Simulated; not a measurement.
**C_Si (−2) in a 54-atom cell of SiC (F-43m)**

How does the lattice of SiC (F-43m) respond to C_Si at charge −2, and which states lie at the filling edge? The model is a cell of 54 host atoms with 1 Si taken out and 1 C put in.

Method: plane-wave PAW DFT, r2SCAN; relaxation and single points of a defect supercell at fixed charge in a uniform background.

**1. The structure**

The cell holds 54 atoms: 26 Si and 28 C. Its edges and angles: a = 9.242 Å, b = 9.242 Å, c = 9.242 Å, α = 60.0°, β = 60.0°, γ = 60.0°. It derives from SiC (space group F-43m). Nearest the centre at fractional (0.333, 0.667, 0.667): C35 at 0.00 Å, C30 at 1.89 Å, C34 at 1.89 Å, C36 at 1.89 Å, C18 at 1.89 Å, Si25 at 3.08 Å, Si23 at 3.08 Å, Si13 at 3.08 Å. The cell carries charge −2.

The host's dielectric constants go in as inputs: 7.06 for the electrons alone, 10.43 with the ions, computed on the host (DFPT, PBEsol, on the r2SCAN cell), and a cell off the functional's own equilibrium shifts the ionic part.

The cell's shortest repeat is 9.2 Å.

**2. Relaxation, r2SCAN**

Each atom starts 0.05 Å or so off its site in a random direction: a symmetric start keeps its symmetry, and would miss off-centre moves and Jahn–Teller distortions. Forces are taken on a 2×2×2 shifted mesh. The cell holds 2 electrons more than the neutral one, with a uniform background that keeps it neutral on the whole.

File qm2.relax/input.yaml:

```yaml
crystal:
  lattice:
    - [0.0, 6.53488873, 6.53488873]
    - [6.53488873, 0.0, 6.53488873]
    - [6.53488873, 6.53488873, 0.0]
  atoms:
    - { symbol: Si, position: [0.0, 0.0, 0.0] }
    - { symbol: C, position: [0.08333333, 0.08333333, 0.08333333] }
    - { symbol: Si, position: [0.0, 0.0, 0.33333333] }
    - { symbol: C, position: [0.08333333, 0.08333333, 0.41666667] }
    - { symbol: Si, position: [0.0, 0.0, 0.66666667] }
    - { symbol: C, position: [0.08333333, 0.08333333, 0.75] }
    - { symbol: Si, position: [0.0, 0.33333333, 0.0] }
    - { symbol: C, position: [0.08333333, 0.41666667, 0.08333333] }
    - { symbol: Si, position: [0.0, 0.33333333, 0.33333333] }
    - { symbol: C, position: [0.08333333, 0.41666667, 0.41666667] }
    - { symbol: Si, position: [0.0, 0.33333333, 0.66666667] }
    - { symbol: C, position: [0.08333333, 0.41666667, 0.75] }
    - { symbol: Si, position: [0.0, 0.66666667, 0.0] }
    - { symbol: C, position: [0.08333333, 0.75, 0.08333333] }
    - { symbol: Si, position: [0.0, 0.66666667, 0.33333333] }
    - { symbol: C, position: [0.08333333, 0.75, 0.41666667] }
    - { symbol: Si, position: [0.0, 0.66666667, 0.66666667] }
    - { symbol: C, position: [0.08333333, 0.75, 0.75] }
    - { symbol: Si, position: [0.33333333, 0.0, 0.0] }
    - { symbol: C, position: [0.41666667, 0.08333333, 0.08333333] }
    - { symbol: Si, position: [0.33333333, 0.0, 0.33333333] }
    - { symbol: C, position: [0.41666667, 0.08333333, 0.41666667] }
    - { symbol: Si, position: [0.33333333, 0.0, 0.66666667] }
    - { symbol: C, position: [0.41666667, 0.08333333, 0.75] }
    - { symbol: Si, position: [0.33333333, 0.33333333, 0.0] }
    - { symbol: C, position: [0.41666667, 0.41666667, 0.08333333] }
    - { symbol: Si, position: [0.33333333, 0.33333333, 0.33333333] }
    - { symbol: C, position: [0.41666667, 0.41666667, 0.41666667] }
    - { symbol: Si, position: [0.33333333, 0.33333333, 0.66666667] }
    - { symbol: C, position: [0.41666667, 0.41666667, 0.75] }
    - { symbol: Si, position: [0.33333333, 0.66666667, 0.0] }
    - { symbol: C, position: [0.41666667, 0.75, 0.08333333] }
    - { symbol: Si, position: [0.33333333, 0.66666667, 0.33333333] }
    - { symbol: C, position: [0.41666667, 0.75, 0.41666667] }
    - { symbol: C, position: [0.33333333, 0.66666667, 0.66666667] }
    - { symbol: C, position: [0.41666667, 0.75, 0.75] }
    - { symbol: Si, position: [0.66666667, 0.0, 0.0] }
    - { symbol: C, position: [0.75, 0.08333333, 0.08333333] }
    - { symbol: Si, position: [0.66666667, 0.0, 0.33333333] }
    - { symbol: C, position: [0.75, 0.08333333, 0.41666667] }
    - { symbol: Si, position: [0.66666667, 0.0, 0.66666667] }
    - { symbol: C, position: [0.75, 0.08333333, 0.75] }
    - { symbol: Si, position: [0.66666667, 0.33333333, 0.0] }
    - { symbol: C, position: [0.75, 0.41666667, 0.08333333] }
    - { symbol: Si, position: [0.66666667, 0.33333333, 0.33333333] }
    - { symbol: C, position: [0.75, 0.41666667, 0.41666667] }
    - { symbol: Si, position: [0.66666667, 0.33333333, 0.66666667] }
    - { symbol: C, position: [0.75, 0.41666667, 0.75] }
    - { symbol: Si, position: [0.66666667, 0.66666667, 0.0] }
    - { symbol: C, position: [0.75, 0.75, 0.08333333] }
    - { symbol: Si, position: [0.66666667, 0.66666667, 0.33333333] }
    - { symbol: C, position: [0.75, 0.75, 0.41666667] }
    - { symbol: Si, position: [0.66666667, 0.66666667, 0.66666667] }
    - { symbol: C, position: [0.75, 0.75, 0.75] }
  host:
    repeats: [3, 3, 3]
    atoms:
      - { symbol: Si, position: [0.0, 0.0, 0.0] }
      - { symbol: C, position: [0.25, 0.25, 0.25] }
total_charge: -2
basis:
  ecutwfc: 500
  xc_grid: 2
hamiltonian:
  xc: r2scan
  pseudopotentials: { kind: paw, paw: { folder: soft_1 } }
kpoints:
  mp_grid: { grid: [2, 2, 2], shift: [0.5, 0.5, 0.5] }
scf:
  occupations: { method: fixed }
  max_iter: 80
output:
  forces: true
  charged_corrections:
    epsilon: 7.06
    static_epsilon: 10.43
    defect_position: [0.333333, 0.666667, 0.666667]
relax:
  f_tol: 0.02
  max_steps: 80
  random_displacement: { amplitude: 0.05, seed: 1924 }
checkpoint:
  write: "../qm2.relax.run"
  compress: false
  write_wavefunctions: true
  write_every: 100000
```

Launch:

```sh
$ dft run input.yaml --threads 4 --pin off --max-ram 7536MiB --backend cpu --events-out ev --progress --plain --runs-dir out
```

Numbers of over 12 decimals in the logs are rounded to 6 here.

Output:

```text
[... repeated set-up lines and file paths are left out, and long positions are rounded to six places ...]
Engine: dft, x86_64-unknown-linux-gnu
Pseudopotentials: kind: paw
Pseudopotential: Si, paw, valence charge 4, recommended cutoff 500 eV (meta_gga), soft_1/Si.paw
Pseudopotential: C, paw, valence charge 4, recommended cutoff 500 eV (meta_gga), soft_1/C.paw
Functional definition: r2SCAN
  parameter k0 = 0.174
  parameter k1 = 0.065
  parameter a1 = 4.9479
  exchange = r2scan_x(k0 = k0, k1 = k1, a1 = a1)
  correlation = r2scan_c
Crystal: 54 atoms, lattice volume = 558.142 Å³
Basis set: ecut = 500 eV, 14163 PW (Γ), exchange–correlation on 144×144×144 points (8 copies of the dense FFT grid, shifted against one another)
Bands: 163, of which v1, the nominal top of the filled ones, is band 109 counted from 1 (108 counted from 0)
Symmetry: 1 space group operations
k-points: 4 of 8 (time reversal used)
Non-local potential: Si, projectors of the file, l = 0: 2, l = 1: 2, l = 2: 1
Non-local potential: C, projectors of the file, l = 0: 2, l = 1: 2, l = 2: 1
PAW form: soft (Blöchl's): semilocal exchange-correlation on the pseudo side does not see the compensation charge
PAW frozen core: Si, regenerated for the run's functional (the file was generated under x = pbe(κ = 0.804, μ = 0.219515), c = pbe(β = 0.066725))
PAW frozen core: C, regenerated for the run's functional (the file was generated under x = pbe(κ = 0.804, μ = 0.219515), c = pbe(β = 0.066725))
PAW one-centre angular grid: Si, 302 points (default); XC on 160 Gauss nodes
PAW one-centre angular grid: C, 302 points (default); XC on 219 of its mesh's 2255 points in the sphere
Initial density: superposition of atomic densities (chi_scale 0.1, normalization cell, long waves kept (reshape's long-wave potential 0.16 eV rms))
Initial wavefunctions: pseudopotential atomic-orbital guess
Functional: x = r2scan, c = r2scan; τ floored in thin density (d = 2e-4 eV/Å³)
SCF iter   1: F=—  HF=-23674.774540 eV  |F-HF|=—  |Δ(HF+E_count)|=         —  Δρ=1.27e-1  dr2=1.13e2  dr2_τ=1.32e1  ethr=3.10e-3  ⟨swp⟩=5.0  Hψ=2288  notcnv=0  defer=201
preconditioner: auto → Resta (q_TF=auto, 2.333 Å⁻¹)  ε∞=4.0  [insulator: Δε(μ)=0.032 eV  Ē_g=13.481 eV  n_scr=112 (ndim 8)  ℏωp=23.2 eV  f_vac=0.000  ε∞_Penn≈4.0]
SCF iter   2: F=—  HF=-23648.142962 eV  |F-HF|=—  |Δ(HF+E_count)|=    2.66e1  Δρ=4.87e-2  dr2=1.19e1  dr2_τ=1.34e0  ethr=3.10e-3  ⟨swp⟩=3.2  Hψ=1407  notcnv=0  defer=199
SCF iter   3: F=—  HF=-23648.605924 eV  |F-HF|=—  |Δ(HF+E_count)|=   4.63e-1  Δρ=1.95e-2  dr2=1.58e0  dr2_τ=9.26e-2  ethr=3.10e-3  ⟨swp⟩=2.0  Hψ=1024  notcnv=0  defer=204
SCF iter   4: F=—  HF=-23648.860786 eV  |F-HF|=—  |Δ(HF+E_count)|=   2.55e-1  Δρ=7.29e-3  dr2=4.44e-1  dr2_τ=3.46e-2  ethr=7.23e-4  ⟨swp⟩=3.0  Hψ=805  notcnv=0  defer=208
SCF iter   5: F=—  HF=-23648.822198 eV  |F-HF|=—  |Δ(HF+E_count)|=   3.86e-2  Δρ=1.23e-3  dr2=7.67e-3  dr2_τ=4.51e-4  ethr=2.03e-4  ⟨swp⟩=2.8  Hψ=803  notcnv=0  defer=208
SCF iter   6: F=—  HF=-23648.823645 eV  |F-HF|=—  |Δ(HF+E_count)|=   1.45e-3  Δρ=4.46e-4  dr2=1.78e-3  dr2_τ=1.36e-4  ethr=3.52e-6  ⟨swp⟩=2.8  Hψ=1066  notcnv=0  defer=208
SCF iter   7: F=—  HF=-23648.823672 eV  |F-HF|=—  |Δ(HF+E_count)|=   2.74e-5  Δρ=1.18e-4  dr2=8.76e-5  dr2_τ=4.76e-6  ethr=8.18e-7  ⟨swp⟩=2.0  Hψ=799  notcnv=0  defer=208
SCF iter   8: F=-23648.823689 eV  HF=-23648.823689 eV  |F-HF|=3.23e-8  |Δ(HF+E_count)|=   1.63e-5  Δρ=2.48e-5  dr2=3.30e-6  dr2_τ=2.55e-7  ethr=4.59e-9  ⟨swp⟩=5.0  Hψ=2244  notcnv=0
SCF 1 converged in 8 iterations: F = -23648.823689 eV  dr2 = 3.30e-6
  greatest PAW one-centre occupation: 0.667 electrons in one spin orbital (limit 2), on the C atom at site 9 (counted from 0), in its partial waves of l = 0
relax step   1: F+E_penalty+E_count = -23648.82368872 eV  Δ(F+E_penalty+E_count) = +0.000e0 eV  max|allowed force component| = 2.211e0 eV/Å  Δτ_max = 0.0000 Å  (8 SCF iters, dr2 threshold 1.00e-5 eV, accepted)
[... the SCF cycles and remarks between the steps are left out from here to the last step ...]
relax step   2: F+E_penalty+E_count = -23650.58559245 eV  Δ(F+E_penalty+E_count) = -1.762e0 eV  max|allowed force component| = 1.216e0 eV/Å  Δτ_max = 0.1181 Å  (6 SCF iters, dr2 threshold 1.00e-4 eV, accepted)
relax step   3: F+E_penalty+E_count = -23651.26837599 eV  Δ(F+E_penalty+E_count) = -6.828e-1 eV  max|allowed force component| = 1.363e-1 eV/Å  Δτ_max = 0.1208 Å  (6 SCF iters, dr2 threshold 9.25e-5 eV, accepted)
relax step   4: F+E_penalty+E_count = -23651.27286567 eV  Δ(F+E_penalty+E_count) = -4.490e-3 eV  max|allowed force component| = 5.310e-2 eV/Å  Δτ_max = 0.0104 Å  (5 SCF iters, dr2 threshold 1.16e-6 eV, accepted)
SCF iter   1: F=—  HF=-23651.273574 eV  |F-HF|=—  |Δ(HF+E_count)|=         —  Δρ=1.78e-4  dr2=1.88e-4  dr2_τ=1.65e-4  ethr=1.50e-6  ⟨swp⟩=5.0  Hψ=1308  notcnv=0  defer=208
SCF iter   2: F=—  HF=-23651.273593 eV  |F-HF|=—  |Δ(HF+E_count)|=   1.96e-5  Δρ=9.85e-5  dr2=4.94e-5  dr2_τ=5.21e-7  ethr=8.62e-8  ⟨swp⟩=2.0  Hψ=921  notcnv=0  defer=208
SCF iter   3: F=—  HF=-23651.273361 eV  |F-HF|=—  |Δ(HF+E_count)|=   2.32e-4  Δρ=1.63e-5  dr2=1.29e-6  dr2_τ=1.51e-7  ethr=2.26e-8  ⟨swp⟩=2.0  Hψ=816  notcnv=0  defer=189
SCF iter   4: F=—  HF=-23651.273362 eV  |F-HF|=—  |Δ(HF+E_count)|=   2.73e-7  Δρ=4.71e-6  dr2=1.09e-7  dr2_τ=1.08e-8  ethr=5.90e-10  ⟨swp⟩=2.0  Hψ=899  notcnv=0  defer=189
SCF iter   5: F=-23651.273362 eV  HF=-23651.273362 eV  |F-HF|=2.52e-9  |Δ(HF+E_count)|=   3.18e-8  Δρ=1.23e-6  dr2=9.12e-9  dr2_τ=1.33e-9  ethr=4.59e-11  ⟨swp⟩=4.0  Hψ=1871  notcnv=0
SCF 5 converged in 5 iterations: F = -23651.273362 eV  dr2 = 9.12e-9
relax step   5: F+E_penalty+E_count = -23651.27336173 eV  Δ(F+E_penalty+E_count) = -4.961e-4 eV  max|allowed force component| = 1.213e-2 eV/Å  Δτ_max = 0.0030 Å  (5 SCF iters, accepted)
NSCF: frozen V_eff on 4 k-points
the band table was solved once a step of the walk had ended and its energy, with any forces and stress, was formed, with the checks that follow a solve (3796 applications of the Hamiltonian). They found nothing against the state; [...]
iter 1 solved again at ethr=4.20e-12 eV; its pass at ethr=3.10e-3 eV (dr2=9.15e-9 eV) is discarded
SCF iter   1: F=—  HF=-23651.273362 eV  |F-HF|=—  |Δ(HF+E_count)|=         —  Δρ=1.23e-6  dr2=9.14e-9  dr2_τ=1.33e-9  ethr=4.20e-12  ⟨swp⟩=1.0  Hψ=1820  notcnv=0
SCF iter   2: F=-23651.273362 eV  HF=-23651.273362 eV  |F-HF|=7.68e-10  |Δ(HF+E_count)|=    0.00e0  Δρ=5.61e-7  dr2=1.59e-9  dr2_τ=1.07e-10  ethr=4.19e-12  ⟨swp⟩=3.0  Hψ=1481  notcnv=0
SCF 6 converged in 2 iterations: F = -23651.273362 eV  dr2 = 1.59e-9
NSCF: frozen V_eff on 4 k-points
the band table was solved once a step of the walk had ended and its energy, with any forces and stress, was formed, with the checks that follow a solve (2430 applications of the Hamiltonian). They found nothing against the state; [...]
SCF converged after 2 iterations
Free energy (F): -23651.273362 eV
Harris-Foulkes:  -23651.273362 eV  (|F-HF|=7.68e-10)
Internal energy: -23651.273362 eV  (E = F + TS)
E sigma→0 (E₀):  -23651.273362 eV
Fermi energy:    11.944909 eV
--- Per-component energies (eV) ---
  E_band       = 665.767542
  E_kinetic    = 3658.591114
  E_local      = -2650.453133  (includes V_loc(G=0)·N_el)
  E_nonlocal   = 1192.065624
  E_hartree    = 890.531212
  E_xc         = -2742.237357
  E_vxc        = -3208.684229  (∫ρ·V_xc dr)
  E_paw        = -16319.734110  (= ΣΔE_a)
  E_vpaw       = -257.656645  (= ΣTr[D̂ρ^β])
  E_aug_tail   = 0.000385  (compensation charges beyond the density's cutoff)
  E_vtau       = 150.842028  (kinetic-family band-sum trace: ∫τ·v_τ [+ j·A + Jᵃ·Aᵃ] dr)
  E_ewald      = -7677.356168
  E_core_change = -2.680929  (= ΣΔE_core)
  E_smearing   = -0.000000  (= −TS)
  E_closure    = 0.000000  (closes the sum)
  E_deformation_potential = -35.694215  (in the stress; not in F)
  Σ components = -23651.273362   (vs F -23651.273362, Δ=0.00e0)
--- Forces (eV/Å), atoms counted from 1 ---
  atom   1  Si    -0.00181137     0.00271486     0.00236694
  atom   2  C     -0.00148425    -0.00133351    -0.00072743
  [... 2 atoms left out ...]
  atom   5  Si    -0.00217950     0.00136110    -0.00011587
  [... 7 atoms left out ...]
  atom  13  Si    -0.00360264     0.00324561     0.00212184
  [... 4 atoms left out ...]
  atom  18  C     -0.00349388     0.00198139     0.00993161
  [... 4 atoms left out ...]
  atom  23  Si    -0.00153130     0.00511721    -0.00351694
  [... 6 atoms left out ...]
  atom  30  C     -0.00030461    -0.00305486    -0.00304267
  atom  31  Si    -0.00395869    -0.00526844     0.00371346
  [... 2 atoms left out ...]
  atom  34  C      0.01195035     0.00303979    -0.00681868
  atom  35  C     -0.00353766     0.01212757    -0.00134842
  atom  36  C      0.00367270    -0.00736003     0.00396528
  [... 16 atoms left out ...]
  atom  53  Si     0.00316418    -0.00400638    -0.00345967
  [... 1 atom left out ...]
  max |Σ_I F_I| component: 2.92e-3 eV/Å
--- Charged-cell corrections in eV (Makov–Payne, q = -2.000 e, ε = 10.430) ---
  F (periodic)     = -23651.273362  (uncorrected; the corrections below are reported, never added to it)
  E_corr1          = +0.968625  (monopole, q²α_M/2εL)
  F Makov-Payne    = -23650.304737  (F + E_corr1; no measured alignment; for a localised charge, not one spread in a band: unchecked)
  no potential alignment in this run, which stands beside a crystal: run the host's input off dft write-host-input, and read the two finished runs by dft place-levels (neither reads a slab, a wire or a sheet, whose cell leaves a vacuum)
--- Band table (eV) ---
  k-point 0: bands = ["-6.9769", "-6.0015", "-5.4660", "-5.0449", [... 155 left out ...] "17.6802", "18.0248", "18.0250", "18.2131"]
  k-point 1: bands = ["-6.6805", "-6.2347", "-5.8585", "-5.5407", [... 155 left out ...] "17.7763", "17.7801", "17.8463", "17.9049"]
  [... further k-points left out ...]
--- Relaxed structure (5 steps of the walk, 5 accepted, 0 SCFs on fresh bases) ---
  F+E_penalty+E_count = -23651.27336173 eV   max|allowed force component| = 1.213e-2 eV/Å
  atoms:
    - { symbol: Si, position: [-0.000176, -0.000977, -0.000226] }
    - { symbol: C, position: [0.083332, 0.082348, 0.083107] }
    [... 2 atoms left out ...]
    - { symbol: Si, position: [0.004799, -0.003754, 0.665706] }
    [... 7 atoms left out ...]
    - { symbol: Si, position: [0.004782, 0.664963, -0.002995] }
    [... 4 atoms left out ...]
    - { symbol: C, position: [0.107637, 0.741113, 0.741888] }
    [... 4 atoms left out ...]
    - { symbol: Si, position: [0.331734, -0.003169, 0.665212] }
    [... 6 atoms left out ...]
    - { symbol: C, position: [0.408373, 0.440468, 0.741858] }
    - { symbol: Si, position: [0.331721, 0.664447, -0.002377] }
    [... 2 atoms left out ...]
    - { symbol: C, position: [0.408417, 0.741118, 0.441103] }
    - { symbol: C, position: [0.332965, 0.665813, 0.666472] }
    - { symbol: C, position: [0.408254, 0.740938, 0.741757] }
    [... 16 atoms left out ...]
    - { symbol: Si, position: [0.664106, 0.664449, 0.665219] }
    [... 1 atom left out ...]
```

The job ended after 2.4 min (4 threads of Intel Xeon Platinum 8259CL at 2.50GHz (Skylake/Cascade Lake), shared host; peak memory 2.8 GiB).

Step by step:

```tsv
step	energy less that of the first step (eV)	largest force component (eV/Å)
1	0.0000	2.2112
2	-1.7619	1.2163
3	-2.4447	0.1363
4	-2.4492	0.0531
5	-2.4497	0.0121
```

The atoms that moved most (Å, from the sites as typed, ahead of the random displacement, the mean shift of all atoms taken out):

```tsv
atom	dx	dy	dz	length
C30	0.108	-0.105	0.108	0.186
C18	-0.105	0.108	0.108	0.185
C36	-0.107	-0.107	-0.107	0.185
C34	0.108	0.108	-0.105	0.185
Si47	0.027	-0.025	0.014	0.040
Si5	-0.025	0.027	0.014	0.039
Si21	0.014	0.027	-0.025	0.039
Si51	0.027	0.014	-0.025	0.039
```

The largest force component ends at 0.0121 eV/Å, within the tolerance of 0.02 eV/Å. The energy fell by 2.45 eV, counted from the randomly displaced start.

Neighbours of C35 at the end:

```tsv
atom	distance (Å)
C18	1.700
C30	1.700
C34	1.701
C36	1.703
Si5	3.043
Si21	3.043
Si13	3.044
Si51	3.044
Si47	3.044
Si25	3.044
Si17	3.045
Si33	3.045
Si29	3.045
Si23	3.048
Si53	3.048
Si31	3.048
```

Among the atoms that came to bonding distance: C18–C35 1.70 Å (from 1.89); C30–C35 1.70 Å (from 1.89); C34–C35 1.70 Å (from 1.89).

(Continued in part 2 of 2.)

[Logs are printed without paths, hosts, clocks, repeated set-up lines and the standing remarks that a program may print on its own settings, such as how far it seeks lower states.]

[Hosts, paths, dates, database ids (printed as entryN), source tags and the programs' standing remarks are cut or masked in the printed files.]

[A defect's name tells the site on which it was built; relaxed atoms can leave that site.]

[For some hosts the program warned that the k-mesh of the response run may be too coarse for force constants and the static dielectric constant; such warnings are not shown here.]
